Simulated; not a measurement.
# The substitutional impurity Sn_Sr in SrO (Fm-3m) at charge 0, part 2 of 2

Wanted: the geometry of Sn_Sr at charge 0 in SrO (Fm-3m), and the states that it brings. We take a cell of 54 host atoms with 1 Sr taken out and 1 Sn put in.

Plane-wave PAW DFT, r2SCAN; relaxation and single points of a defect supercell.

So far: Set-up; Relaxing the atoms, r2SCAN.

## 3. Single point

Level of this step: plane-wave PAW DFT, r2SCAN; single point of a neutral defect supercell on the structure relaxed with r2SCAN; PAW set soft_1.

Defect states can disperse in a cell of this size, so the energy is taken again at a 2×2×2 shifted mesh, on the relaxed structure. This run also reports how far each state near the gap is spread.

The sampling is now a 2×2×2 shifted mesh.

q0.point/input.yaml

```yaml
crystal:
  checkpoint: "../q0.relax.run"
  host: checkpoint
basis:
  ecutwfc: 500
  xc_grid: 2
hamiltonian:
  xc: r2scan
  pseudopotentials: { kind: paw, paw: { folder: soft_1 } }
kpoints:
  mp_grid: { grid: [2, 2, 2], shift: [0.5, 0.5, 0.5] }
scf:
  occupations: { method: fermi_dirac, width: 0.01 }
  max_iter: 100
output:
  forces: true
  eigenvalues: true
  charged_corrections:
    epsilon: 3.86
    static_epsilon: 21.43
    defect_position: [0.5, 0.5, 0.5]
  eigenstates: { localisation: true }
  populations: true
  band_densities: [{ bands: [v1, v1] }, { bands: [c1, c1] }]
  write_density: true
  write_potential: true
  volumetric_format: npy
  elf: true
checkpoint:
  read: "../q0.relax.run"
  write: "../q0.point.run"
  compress: false
  write_wavefunctions: false
  write_every: 100000
```

Command:

```
$ dft run input.yaml --threads 4 --pin off --max-ram 15073MiB --backend cpu --events-out ev --progress --plain --runs-dir out
```

Numbers of over 12 decimals in the logs are rounded to 6 here.

The log of the run:

```text
[...]
crystal.checkpoint: the structure is that of <dir>, a `relax` run, at its step 9: its result, under r2scan at a charge of 0 e; 54 atoms read, 0 with a starting moment; crystal.structure_sha256 for this input is
[...]
Crystal: 54 atoms, lattice volume = 927.516 Å³
Basis set: ecut = 500 eV, 23505 PW (Γ), exchange–correlation on 160×160×160 points (8 copies of the dense FFT grid, shifted against one another)
Bands: 272, of which v1, the nominal top of the filled ones, is band 218 counted from 1 (217 counted from 0)
Symmetry: 1 space group operations
[...]
k-points: 4 of 8 (time reversal used)
[...]
Stability of the state it starts from, as read at its close in the unpolarized treatment: not read negative (Ritz values of 1 − χ₀K, real part plus size of imaginary part, from 1.0 to 1.7, by its mixing steps under no symmetry)
[...]
SCF iter   1: F=—  HF=-113910.442372 eV  |F-HF|=—  |Δ(HF+E_count)|=         —  Δρ=5.07e-4  dr2=2.68e-3  dr2_τ=1.31e-4  ethr=3.46e-7  ⟨swp⟩=10.5  Hψ=10880  notcnv=0  defer=21
eigensolver tolerance schedule calibrated: the retry pair's looser diagonalisation under-reported the residual by θ = 0.44 (0.11/decade); [...]
[...]
SCF iter   2: F=—  HF=-113910.441836 eV  |F-HF|=—  |Δ(HF+E_count)|=   5.37e-4  Δρ=2.54e-4  dr2=3.00e-4  dr2_τ=1.01e-4  ethr=3.46e-7  ⟨swp⟩=2.0  Hψ=1994  notcnv=0  defer=20
[...]
SCF iter   6: F=-113910.443478 eV  HF=-113910.443478 eV  |F-HF|=3.06e-8  |Δ(HF+E_count)|=   8.77e-8  Δρ=3.01e-6  dr2=6.98e-8  dr2_τ=8.83e-9  ethr=1.88e-11  ⟨swp⟩=22.0  Hψ=10536  notcnv=0
SCF 1 converged in 6 iterations: F = -113910.443478 eV  dr2 = 6.98e-8
[...]
SCF converged after 6 iterations
Free energy (F): -113910.443478 eV
[...]
Internal energy: -113910.443478 eV  (E = F + TS)
E sigma→0 (E₀):  -113910.443478 eV
Fermi energy:    10.269422 eV
[...]
--- Forces (eV/Å), atoms counted from 1 ---
  atom   1  Sr     0.00006076     0.00099141     0.00028422
  atom   2  O     -0.00051444    -0.00131396     0.00241865
  [... 22 atoms left out ...]
  atom  25  Sr    -0.00155076    -0.00364148     0.00382308
  [... 1 atom left out ...]
  atom  27  Sn    -0.00793244    -0.00879133     0.01352751
  [... 2 atoms left out ...]
  atom  30  O     -0.00854214    -0.00870208    -0.03204276
  atom  31  Sr    -0.00115862     0.00029112     0.00019574
  [... 2 atoms left out ...]
  atom  34  O     -0.00434509    -0.02022405    -0.01800997
  [... 1 atom left out ...]
  atom  36  O      0.02974132     0.01293418     0.00729408
  [... 6 atoms left out ...]
  atom  43  Sr     0.00090349    -0.00200033     0.00106572
  [... 2 atoms left out ...]
  atom  46  O     -0.02045890    -0.00323256    -0.01645515
  [... 1 atom left out ...]
  atom  48  O      0.01327684     0.03127663     0.00780819
  [... 3 atoms left out ...]
  atom  52  O      0.01648494     0.01661899     0.01970945
  [... 2 atoms left out ...]
  max |Σ_I F_I| component: 4.88e-3 eV/Å
--- Band table (eV) ---
[...]
[... further k-points left out ...]
--- Löwdin populations: 54 sites ---
  site symbol       q [e]
     0     Sr      8.3322
     1      O      7.3793
  [... 22 atoms left out ...]
    24     Sr      8.3330
  [... 1 atom left out ...]
    26     Sn     13.3620
  [... 2 atoms left out ...]
    29      O      7.1934
    30     Sr      8.3328
  [... 2 atoms left out ...]
    33      O      7.3338
  [... 1 atom left out ...]
    35      O      7.1938
  [... 6 atoms left out ...]
    42     Sr      8.3328
  [... 2 atoms left out ...]
    45      O      7.3338
  [... 1 atom left out ...]
    47      O      7.1938
  [... 3 atoms left out ...]
    51      O      7.3340
  [... 2 atoms left out ...]
  spilling = 0.017347 (of n_electrons = 436.000000)
--- Band densities, each state counted as filled ---
  window                                       electrons  max residual (eV)  cut levels
  bands: [v1, v1]                               2.000000             1.3e-9           0
  bands: [c1, c1]                               2.000000             2.2e-4           0
```

Run time: 2.2 min. Hardware: 4 threads of Arm Neoverse V1, shared host; peak memory 5.7 GiB.

Under r2SCAN at a 2×2×2 shifted mesh the largest force component on this structure is 0.03 eV/Å.

States next to the filling edge at the first k-point, on the run's own zero (eigenstates.tsv). The participation number counts the atoms that a state is spread over, of 54; bands count from 0.

```csv
spin,band,energy (eV),occupation,participation,largest share on,share
both,212,7.357,2.00,17.1,O46,0.13
both,213,7.378,2.00,19.7,O52,0.15
both,214,7.386,2.00,21.2,O34,0.09
both,215,7.452,2.00,21.7,O52,0.10
both,216,7.452,2.00,22.9,O34,0.09
both,217,8.859,2.00,7.2,Sn27,0.27
both,218,11.861,0.00,48.6,Sr1,0.03
both,219,11.892,0.00,47.9,Sr51,0.03
both,220,11.893,0.00,47.9,Sr51,0.03
both,221,12.291,0.00,41.2,Sn27,0.07
both,222,12.361,0.00,47.3,Sr41,0.04
```

Under r2SCAN at the first k-point of a 2×2×2 shifted mesh, the highest filled state is spread over 7 of 54 atoms, and the lowest empty one, 3.00 eV above it, is spread over 49 of 54 atoms.

Valence electrons by atom (Löwdin), nearest atoms first, with the excess over far atoms of the same element, which can also hold differences between inequivalent host sites (the log counts sites from 0):

```csv
atom,distance from the centre (Å),electrons,excess
Sn27,0.31,13.362,-
O48,2.43,7.194,-0.182
O36,2.43,7.194,-0.182
O30,2.44,7.193,-0.182
O52,2.81,7.334,-0.041
O46,2.81,7.334,-0.042
O34,2.82,7.334,-0.042
Sr43,3.55,8.333,0.002
```

Smooth density of the highest filled band in the ac plane at fractional y = 0.500, through the centre, with atoms of Sr and Sn within 0.45 Å of it.

Values in units of 1e-2 Å⁻³, 13 rows by 16 columns, each cell a mean:
```
0.0 0.0 0.0 0.0 0.0 0.0 0.0 0.0 0.0 0.0 0.0 0.0 0.0 0.0 0.0 0.0
0.0 0.0 0.0 0.0 0.0 0.0 0.0 0.0 0.0 0.0 0.0 0.0 0.0 0.0 0.0 0.0
0.0 0.0 0.0 0.1 0.0 0.0 0.0 0.1 0.1 0.0 0.0 0.0 0.0 0.0 0.0 0.0
0.0 0.0 0.0 0.0 0.0 0.0 0.0 0.0 0.0 0.0 0.0 0.0 0.0 0.0 0.0 0.0
0.0 0.0 0.0 0.0 0.0 0.2 0.8 0.9 0.4 0.0 0.0 0.0 0.0 0.0 0.0 0.0
0.0 0.0 0.0 0.0 0.0 0.7 3.8 0.8 2.8 1.6 0.1 0.0 0.0 0.0 0.0 0.0
0.0 0.0 0.0 0.0 0.0 0.4 4.4 5.9 4.7 7.6 1.2 0.0 0.0 0.0 0.0 0.0
0.0 0.0 0.0 0.0 0.0 0.0 0.6 4.7 9.1 7.6 2.0 0.1 0.0 0.0 0.0 0.0
0.0 0.0 0.0 0.0 0.0 0.0 0.0 0.2 0.9 1.3 0.6 0.1 0.0 0.0 0.0 0.0
0.0 0.0 0.0 0.0 0.0 0.0 0.0 0.0 0.0 0.0 0.0 0.0 0.0 0.0 0.0 0.0
0.0 0.0 0.0 0.0 0.0 0.0 0.0 0.0 0.0 0.0 0.0 0.0 0.0 0.0 0.0 0.0
0.0 0.0 0.0 0.0 0.0 0.0 0.0 0.0 0.0 0.0 0.0 0.0 0.0 0.0 0.0 0.0
0.0 0.0 0.0 0.0 0.0 0.0 0.0 0.0 0.0 0.0 0.0 0.0 0.0 0.0 0.0 0.0
```
Columns run along a (10.9 Å), rows up along c (10.9 Å). Atoms in or near the plane, at fractional coordinates: Sr at (0.16, 0.17), Sr at (0.17, 0.50), Sr at (0.16, 0.84), Sr at (0.50, 0.18), Sn at (0.49, 0.54), Sr at (0.50, 0.84), Sr at (0.82, 0.18), Sr at (0.83, 0.50), Sr at (0.83, 0.83).

Smooth density of the lowest empty band in the ac plane at fractional y = 0.500, through the centre, with atoms of Sr and Sn within 0.45 Å of it.

Values in units of 1e-3 Å⁻³, 13 rows by 16 columns, each cell a mean:
```
2.4 2.8 3.4 2.2 2.0 2.2 3.1 3.1 2.8 3.3 3.2 3.0 3.0 3.1 3.1 2.9
3.4 3.7 1.8 3.1 2.5 2.2 3.4 2.3 2.6 3.7 3.0 3.8 3.8 2.7 4.3 3.2
2.4 2.8 2.5 3.5 3.6 2.5 3.0 3.7 2.7 3.5 2.5 2.8 4.2 2.3 4.2 3.3
2.3 2.1 2.7 3.3 1.9 1.7 1.9 2.1 2.9 3.2 2.3 2.4 2.8 3.3 3.4 2.9
2.5 2.4 2.4 2.4 1.8 1.0 0.9 1.3 1.7 2.2 2.3 2.4 2.7 2.6 2.5 2.6
3.1 4.2 3.2 3.2 2.1 1.4 0.7 1.1 1.4 1.8 2.2 3.1 3.9 3.5 2.9 2.5
2.6 3.9 1.9 2.3 3.3 1.9 1.2 0.9 0.9 0.9 1.5 2.3 3.1 0.9 4.0 3.0
3.0 3.2 3.8 3.3 4.0 3.1 2.1 1.2 0.5 0.4 1.0 1.9 3.0 3.6 3.8 3.5
2.7 3.1 2.6 2.2 2.0 2.6 3.3 2.2 1.2 1.0 1.1 1.8 2.7 2.4 2.1 2.3
2.7 4.0 3.9 2.9 2.2 2.0 3.1 3.6 2.2 2.4 2.3 2.4 2.8 3.0 2.1 2.1
2.9 4.4 1.4 3.4 3.4 2.5 3.4 2.4 1.5 3.6 2.7 3.2 2.5 0.9 3.8 2.7
2.8 3.4 3.8 3.9 3.9 2.9 2.8 3.2 4.1 3.6 2.0 1.9 2.4 3.6 3.7 2.9
2.2 2.8 2.7 2.8 2.7 2.6 2.7 2.2 2.8 3.6 2.4 1.9 1.9 2.6 3.1 2.1
```
Columns run along a (10.9 Å), rows up along c (10.9 Å). Atoms in or near the plane, at fractional coordinates: Sr at (0.16, 0.17), Sr at (0.17, 0.50), Sr at (0.16, 0.84), Sr at (0.50, 0.18), Sn at (0.49, 0.54), Sr at (0.50, 0.84), Sr at (0.82, 0.18), Sr at (0.83, 0.50), Sr at (0.83, 0.83).

Electrostatic potential energy in the ac plane at fractional y = 0.500, through the centre, with atoms of Sr and Sn within 0.45 Å of it. With pseudopotentials it is smooth inside the atoms' cores, unlike the true potential.

Values in eV, 13 rows by 16 columns, each cell a mean:
```
   8    0    0    8   11   10    3   -3    5   11   11    6    0    4   10   11
   7  -36 -109  -36    7    9   -6  -96  -74    1   10    3  -60  -90  -11    9
  10   -3  -77  -72    0   10    6  -43  -96  -18    8    9  -22 -102  -52    5
  11   11    6    1    6   10   11    8    2    3    9   11    9    2   -1    7
  10    7    8   10   11    9    0   -2    7   11   11    9    7    9   11   11
   7  -15  -51   -9    9    9  -13   -2   -8    5   11    3  -35  -39    3   11
   9  -13 -116  -94   -1   10    2   -6   -6   -6   10    6  -49 -132  -47    6
  11    9   -9  -27   -1   10   11    7    0    5   11   11    5  -21  -18    5
  10   10    9    9    9   10    9    9   11   12   11   10    9    9    9   10
   7   -8  -18    4   11    9   -2  -28   -7    9   10    2  -24  -14    8   11
   8  -26 -127  -68    4   10   -3 -101 -113  -10    9    3  -74 -128  -26    8
  11    5  -38  -55   -2   10    9  -12  -52  -13    8   10   -3  -49  -24    6
  11   11    9    6    7   10   11   10    8    7   10   11   10    8    7    9
```
Columns run along a (10.9 Å; values clipped at the 3rd and 97th percentile), rows up along c (10.9 Å). Atoms in or near the plane, at fractional coordinates: Sr at (0.16, 0.17), Sr at (0.17, 0.50), Sr at (0.16, 0.84), Sr at (0.50, 0.18), Sn at (0.49, 0.54), Sr at (0.50, 0.84), Sr at (0.82, 0.18), Sr at (0.83, 0.50), Sr at (0.83, 0.83).

From the caveats of place-levels on the r2SCAN run of this state at a 2×2×2 shifted mesh, each cut to its opening words:

- charge 0: its alignment with the host at atomic sites is doubtful: the cell is too small to show whether the defect's potential has decayed: take a larger one
- charge 0: the far atoms show a dipole or second moment of the defect's charge, for which the correction takes or leaves out 0.062 eV: further moments aren't read, and [...]

## 4. Summary of results

```json
{"charge": "0", "total moment": "none, the run has no spin polarisation", "energy gained in the first finished relaxation of this state as set up": "0.59 eV, from the randomly displaced start", "largest displacement from the ideal sites": "0.31 Å", "neighbours of Sn27": "O 2.26, O 2.26, O 2.26, O 3.00, O 3.00, O 3.00 Å", "move of Sn27 off its site": "0.31 Å", "highest filled state at the first k-point": "spread over 7 of 54 atoms", "lowest empty state at the first k-point": "3.00 eV above it, spread over 49 of 54 atoms"}
```

What this shows: At charge 0 the cell relaxes by 0.59 eV from its start (a figure that depends in part on that start) in its first finished relaxation; after the last one (r2SCAN) atoms stand up to 0.31 Å from the ideal sites; at the first k-point the highest filled state is spread over 7 of 54 atoms and the lowest empty one lies 3.00 eV above it. place-levels (r2SCAN) holds charge 0 at 0 μB, and puts (+1/0) at 1.58 eV (no change of the lowest state) and (0/−1) at 3.83 eV (with band filling) above the valence top, with a gap of 3.80 eV. The energy fell by 0.593 eV from the randomly displaced start; against the sites as typed, Sn27 ends farthest off, by 0.31 Å, once the mean shift is taken out. What this leaves open: r2SCAN makes the gap too small and tends to spread out bound carriers; spin–orbit coupling, which can matter with heavy atoms, is left out.

[Logs are printed without paths, hosts, clocks, repeated set-up lines and the standing remarks that a program may print on its own settings, such as how far it seeks lower states.]

[Hosts, paths, dates, database ids (printed as entryN), source tags and the programs' standing remarks are cut or masked in the printed files.]

[A defect's name tells the site on which it was built; relaxed atoms can leave that site.]

[For some hosts the program warned that the k-mesh of the response run may be too coarse for force constants and the static dielectric constant; such warnings are not shown here.]
